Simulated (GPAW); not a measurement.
# N K-edge XANES of HfBrN (R-3m), part 3 of 3

What does one-electron theory with a core hole give for the N K edge of HfBrN (R-3m)?

GPAW 26.7.0; X-ray absorption from dipole matrix elements to empty bands, plane-wave PAW LDA.

So far. Step 5 (Spectrum with FCH, N atom 5): The hole costs E(hole) − E(ground) = 394.15 eV, and the lowest empty level of the hole cell on the spectrum's mesh lies at 6.83 eV, which puts the zero at 400.98 eV. One term is added: -7.76 eV, since the hole is spin-paired here and a spin-polarised one costs that much less in the free atom (computed apart). The photon energy is then 393.22 eV.

## (7) Reference energy of the cell

Level of this step: plane-wave PAW DFT, LDA, self-consistent field (GPAW).

The cell and mesh change for the next run, so it gets a reference energy of its own.

scf.py reads:

```python
import numpy as np
from ase import Atoms
from ase.parallel import parprint, paropen
from gpaw import GPAW, PW, FermiDirac, Mixer, MixerDif, setup_paths
from gpaw.test import gen
setup_paths.insert(0, '.')
gen('N', name='nch1s', xcname='LDA', corehole=(1, 0, 0), write_xml=True)
from gpaw.mpi import world
world.barrier()

atoms = Atoms('Hf2Br2N2',
    cell=[[1.80225504, 3.1215973, 0],
     [-1.80225504, 3.1215973, 0],
     [0, -2.08106487, 10.06582497]],
    scaled_positions=[[0.79076912, 0.79076912, 0.37230736],
     [0.20923088, 0.20923088, 0.62769264],
     [0.60799852, 0.60799852, 0.82399556],
     [0.39200148, 0.39200148, 0.17600444],
     [0.86176824, 0.86176824, 0.58530472],
     [0.13823176, 0.13823176, 0.41469528]],
    pbc=True)
atoms.calc = calc = GPAW(legacy_gpaw=True, mode=PW(500, force_complex_dtype=True), xc='LDA', setups={4: 'nch1s'},
    kpts={'size': (4, 4, 4), 'gamma': True}, occupations=FermiDirac(0.02),
    charge=0, mixer=Mixer(0.1, 5, 50), maxiter=150,
    convergence={'density': 0.0001, 'eigenstates': 1e-6}, txt='scf.txt')
energy = atoms.get_potential_energy() + calc.get_reference_energy()
ef = calc.get_fermi_level()
out = dict(energy=energy, fermi=ef, forces=atoms.get_forces().tolist())
parprint(f'all-electron energy {energy:.4f} eV, Fermi level {ef:.4f} eV')
ev = np.array([[calc.get_eigenvalues(k, s) for k in range(len(calc.get_ibz_k_points()))] for s in range(calc.get_number_of_spins())])
out['homo'], out['lumo'], out['counts'] = ev[ev < ef].max(), ev[ev > ef].min(), sorted(set((ev < ef).sum((0, 2)).tolist()))
out['filled'] = (ev[:, 0] < ef).sum(1).tolist()
import json
with paropen('out.json', 'w') as f:
    json.dump(out, f)
```

Command:

```bash
OMP_NUM_THREADS=1 mpirun -n 4 gpaw python scf.py
```

Numbers of over 12 decimals in the logs are rounded to 6 here.

The program printed:

```text
Input parameters:
  convergence: {density: 0.0001,
                eigenstates: 1e-06}
  kpts: {gamma: True,
         size: (4, 4, 4)}
  maxiter: 150
  mixer: {backend: pulay,
          beta: 0.1,
          method: separate,
          nmaxold: 5,
          weight: 50}
  mode: {ecut: 500.0,
         force_complex_dtype: True,
         name: pw}
  occupations: {fixmagmom: False,
                name: fermi-dirac,
[...]
2s(2) :    -0.676924     1.071713
*s    :     0.323076
2p(3) :    -0.265967     0.952074
*p    :     0.734033
*d    :     0.000000
--------------------------------

Diagonalizing with gridspacing h=0.050

state   all-electron     PAW
-------------------------------
2s:      -0.676924    -0.677975
2p:      -0.265967    -0.268121
*d:                    0.048644
*f:                    0.076426
-------------------------------
all-electron energy -963898.1669 eV, Fermi level 6.4013 eV
[key lines of the parts left out:]
Converged after 16 iterations.
Dipole moment: (-0.000000, 0.000000, -0.000000) |e|*Ang
Free energy:    -48.672252
Fermi level: 6.40129
```

Elapsed: 16 s, on 4 MPI ranks of Arm Neoverse V1, shared host; peak memory 0.22 GiB; 64 s of CPU time.

## (8) Spectrum with FCH, N atom 5

A smaller cell brings the holes closer; here they are 3.6 Å apart.

Changed against the first core-hole run: supercell atoms from 24 to 6; the field's mesh follows (2×2×2 to 4×4×4).

xas.py reads:

```python
import numpy as np
from ase import Atoms
from ase.parallel import parprint, paropen
from gpaw import GPAW, PW, FermiDirac, Mixer, MixerDif, setup_paths
from gpaw.test import gen
setup_paths.insert(0, '.')
gen('N', name='fch1s', xcname='LDA', corehole=(1, 0, 1), write_xml=True)
from gpaw.mpi import world
world.barrier()

atoms = Atoms('Hf2Br2N2',
    cell=[[1.80225504, 3.1215973, 0],
     [-1.80225504, 3.1215973, 0],
     [0, -2.08106487, 10.06582497]],
    scaled_positions=[[0.79076912, 0.79076912, 0.37230736],
     [0.20923088, 0.20923088, 0.62769264],
     [0.60799852, 0.60799852, 0.82399556],
     [0.39200148, 0.39200148, 0.17600444],
     [0.86176824, 0.86176824, 0.58530472],
     [0.13823176, 0.13823176, 0.41469528]],
    pbc=True)
atoms.calc = calc = GPAW(legacy_gpaw=True, mode=PW(500, force_complex_dtype=True), xc='LDA', setups={4: 'fch1s'},
    kpts={'size': (4, 4, 4), 'gamma': True}, occupations=FermiDirac(0.02),
    charge=0, mixer=Mixer(0.1, 5, 50), maxiter=150,
    convergence={'density': 0.0001, 'eigenstates': 1e-6}, txt='scf.txt')
energy = atoms.get_potential_energy() + calc.get_reference_energy()
ef = calc.get_fermi_level()
out = dict(energy=energy, fermi=ef, forces=atoms.get_forces().tolist())
parprint(f'all-electron energy {energy:.4f} eV, Fermi level {ef:.4f} eV')
ev = np.array([[calc.get_eigenvalues(k, s) for k in range(len(calc.get_ibz_k_points()))] for s in range(calc.get_number_of_spins())])
out['homo'], out['lumo'], out['counts'] = ev[ev < ef].max(), ev[ev > ef].min(), sorted(set((ev < ef).sum((0, 2)).tolist()))
out['filled'] = (ev[:, 0] < ef).sum(1).tolist()

from ase.units import Ha
from gpaw.xas import dipole_matrix_elements
nb = int(calc.get_number_of_electrons() / 2) + 80
top, nb = nb, nb + 8 + nb // 12
nscf = calc.fixed_density(kpts={'size': (5, 5, 5), 'gamma': True}, nbands=nb,
    convergence={'bands': top, 'eigenstates': 5e-3}, maxiter=60, txt='nscf.txt')
cell = atoms.cell.array
ops = [cell.T @ U.T @ np.linalg.inv(cell.T) for U in nscf.wfs.kd.symmetry.op_scc]
filled = [24]  # bands filled in the ground state, by spin
E = np.arange(-6, 34, 0.1)
fwhm = np.interp(E, [4, 25], [0.9, 3.5])
Y, X, zero, highest = 0, 0, 1e9, 1e9
for spin in range(nscf.get_number_of_spins()):
    wfs = nscf.wfs
    mine = wfs.bd.get_slice()  # this rank's bands
    A = dipole_matrix_elements(wfs.setups[4])
    eps = np.zeros((wfs.kd.nibzkpts, nb))
    d = np.zeros((3, A.shape[1], wfs.kd.nibzkpts, nb), complex)
    for kpt in wfs.kpt_u:
        if kpt.s == spin and 4 in kpt.P_ani:
            eps[kpt.k, mine] = kpt.eps_n * Ha
            d[:, :, kpt.k, mine] = (kpt.weight * wfs.nspins / 2) ** 0.5 * np.inner(A, kpt.P_ani[4])
    world.sum(eps)
    world.sum(d)
    T = np.einsum('amkn,bmkn->abkn', d, d.conj()).real
    T = sum(np.einsum('ai,ijkn,bj->abkn', R, T, R) for R in ops) / len(ops)
    empty = np.ones_like(eps, bool) & (np.arange(nb) >= filled[spin])
    zero, highest = min(zero, eps[empty].min()), min(highest, eps[:, top - 1].min())
    lines = [(eps, T, empty)] if spin == 0 else lines + [(eps, T, empty)]
for eps, T, empty in lines:
    f = np.einsum('aakn->akn', T).reshape(3, -1)
    x = eps.ravel() - zero
    w = np.interp(x, E, fwhm) / 2.35482
    g = np.exp(-0.5 * ((E[:, None] - x) / w) ** 2) / (w * (2 * np.pi) ** 0.5)
    Y = Y + (f * empty.ravel()) @ g.T
    X = X + (f * ~empty.ravel()) @ g.T
out.update(E=E.round(2).tolist(), xas=Y.tolist(), xes=X.tolist(), zero=zero, valid=highest - zero, nk=len(eps), nb=nb)
for i in range(0, len(E), 10):
    parprint(f'{E[i]:7.2f}', *(f'{v:10.3e}' for v in Y[:, i]))
import json
with paropen('out.json', 'w') as f:
    json.dump(out, f)
```

Command:

```bash
OMP_NUM_THREADS=1 mpirun -n 4 gpaw python xas.py
```

The program printed:

```text
Input parameters:
  convergence: {density: 0.0001,
                eigenstates: 1e-06}
  kpts: {gamma: True,
         size: (4, 4, 4)}
  maxiter: 150
  mixer: {backend: pulay,
          beta: 0.1,
          method: separate,
          nmaxold: 5,
          weight: 50}
  mode: {ecut: 500.0,
         force_complex_dtype: True,
         name: pw}
  occupations: {fixmagmom: False,
                name: fermi-dirac,
[...]
*p    :     0.074148
*d    :     0.000000
--------------------------------

Diagonalizing with gridspacing h=0.050

state   all-electron     PAW
-------------------------------
2s:      -1.332146    -1.333594
2p:      -0.925852    -0.929974
*d:                   -0.063788
*f:                   -0.013854
-------------------------------
all-electron energy -963503.7569 eV, Fermi level 6.0362 eV
[...]
32.00  6.522e-05  6.522e-05  6.531e-05
  33.00  7.121e-05  7.121e-05  7.202e-05
[key lines of the parts left out:]
Converged after 20 iterations.
Dipole moment: (-0.000000, 0.046274, 0.325813) |e|*Ang
Free energy:    -71.002478
Fermi level: 6.03615
```

Elapsed: 57 s, on 4 MPI ranks; peak memory 0.34 GiB; 3.8 min of CPU time.

These settings depart from the first run's and aren't meant as converged.

The scaled spectrum changes by 19 % r.m.s. The highest intensity below 16 eV goes from 4.4 eV (3.01) to 4.2 eV (2.58).

| E (eV) | first run | this run |
| --- | --- | --- |
| -2.0 | 0.00 | 0.00 |
| -0.5 | 0.03 | 0.07 |
| 1.0 | 0.74 | 1.23 |
| 2.5 | 1.02 | 0.88 |
| 4.0 | 2.42 | 2.53 |
| 5.5 | 1.43 | 1.56 |
| 7.0 | 0.90 | 0.74 |
| 8.5 | 0.74 | 0.73 |
| 10.0 | 0.90 | 0.80 |
| 11.5 | 0.96 | 1.13 |
| 13.0 | 1.19 | 1.16 |
| 14.5 | 0.97 | 0.99 |
| 16.0 | 0.69 | 0.68 |
| 17.5 | 0.53 | 0.54 |
| 19.0 | 0.56 | 0.54 |
| 20.5 | 0.66 | 0.64 |
| 22.0 | 0.70 | 0.71 |
| 23.5 | 0.61 | 0.61 |
| 25.0 | 0.54 | 0.51 |
| 26.5 | 0.53 | 0.50 |
| 28.0 | 0.50 | 0.51 |
| 29.5 | 0.48 | 0.50 |
| 31.0 | 0.50 | 0.50 |

## (9) Outcome

```yaml
absorber_and_edge: N K, atom 5 of the ground-state input (counted from 1)
surroundings: 3 Hf at 2.12 Å and 1 Hf at 2.14 Å (distorted tetrahedral, site symmetry 3m)
highest_intensity_below_16_ev: 4.4 eV above the zero, height 3.01
photon_energy_of_the_zero_with_the_added_terms: 393.2 eV (raw 401.0 eV; LDA puts this hole about 4 eV below PBE, itself good to a few eV)
```

In words: The N K edge of atom 5, with 3 Hf at 2.12 Å and 1 Hf at 2.14 Å (distorted tetrahedral, site symmetry 3m), has its highest intensity of the first 16 eV at 4.4 eV above the zero, near 398 eV in photon energy (LDA puts this hole about 4 eV below PBE, itself good to a few eV), 3.0 times the mean level of the first 20 eV (Gaussian full width 0.9 eV up to 4 eV, rising linearly to 3.5 eV at 25 eV). The neutral-cell energy lies +0.5 eV from the charged-cell zero, a gap made of the charged-cell error and of where the added electron settles. A cell with holes 3.6 Å apart changes the curve by 19 % r.m.s. (16 % after the best shift). At the N K edge of atom 5 polarisation matters most near 5.8 eV, where the curves differ by 0.7 on this scale. The mesh is coarse (0.36 Å⁻¹ between points), so small maxima may be mesh ripples. The structure is a computed Materials Project entry and may be a hypothetical form.

[Banner, clock and machine lines of the logs are left out without a mark of their own.]

[Logs are printed without paths, hosts, clocks, repeated set-up lines and the standing remarks that a program may print on its own settings, such as how far it seeks lower states.]

[Hosts, paths, dates, database ids (printed as entryN), source tags and the programs' standing remarks are cut or masked in the printed files.]

[Lists of maxima count a maximum above −3 eV only where it reaches 4 % of the highest in the window and stands out from its surroundings by 2 % of it (1.5 % where it reaches 55 %); shoulders and weaker maxima are passed over, and of the rest the first, up to two pre-edge ones and the few strongest are named.]
